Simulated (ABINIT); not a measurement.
BAs (F-43m), treated twice.

```
B As
1.0
     0.00000    2.38850    2.38850
     2.38850    0.00000    2.38850
     2.38850    2.38850    0.00000
B As
1 1
Direct
  0.00000 0.00000 0.00000
  0.25000 0.25000 0.25000
```

The cell and positions come from the Crystallography Open Database and are kept as given unless a step says otherwise.

The first (ABINIT, G0W0 on LDA, norm-conserving files, 4×4×4 mesh, 42 bands, screening to 130.6 eV, Godby-Needs plasmon pole) moved the gap on the mesh from 1.35 eV to 2.27 eV.

**Question.** What gap does the second give (ABINIT, evGW0 on LDA, norm-conserving files, 4×4×4 mesh, 42 bands, screening to 130.6 eV, Godby-Needs plasmon pole, carried to self-consistency)?

2.38 eV, that is +0.11 eV from the first. Updating the levels in G widens the gap a little.

A denser mesh or path gives a starting gap of 1.16 eV: the GW mesh misses a band edge, so its gaps are not the fundamental one.

The 4×4×4 mesh is coarse for this cell, which bears on the long-range parts of exchange and screening.

Measured cost of this study's runs, whether or not they are used above (ABINIT, LDA, BAs, 2 atoms, cutoff 34 Ha), all on 4 MPI ranks of Arm Neoverse V2, shared host:

| run | k-mesh | bands | screening cutoff | frequencies | runs | wall time |
| --- | --- | --- | --- | --- | --- | --- |
| SCF | 8×8×8 | – | – | – | 1 | 6.5 s |
| states at fixed density | 4×4×4 | 46 | – | – | 1 | 5.8 s |
| screening | 4×4×4 | 42 | 4.8 Ha | plasmon pole | 1 | 4.7 s |
| G0W0 self-energy | 4×4×4 | 42 | 4.8 Ha | plasmon pole | 1 | 2.5 s |
| evGW0 self-energy, one cycle | 4×4×4 | 42 | 4.8 Ha | plasmon pole | 3 | 14 s each |

Each time is that of one step. Some steps read the files of earlier runs, which need not all be listed here.

[Paths, hosts, dates, memory and timing lines, banners, echoed tables and standing remarks are left out of the program output.]

[Logs are printed without paths, hosts, clocks, repeated set-up lines and the standing remarks that a program may print on its own settings, such as how far it seeks lower states.]

[Runs of the session that timed out or met a known fault of the program may be left out.]

[Hosts, paths, dates, database ids (printed as entryN), source tags and the programs' standing remarks are cut or masked in the printed files.]

[G0W0 gaps are taken among the corrected bands and points alone; a level outside them can change the order at an edge.]

[Where the unnamed code stands beside ABINIT at settings called matched, ABINIT's density can come from a denser mesh and the files from another edition; pairs whose starting gaps differed by over 0.03 eV were left out, so agreement reads better than it is.]
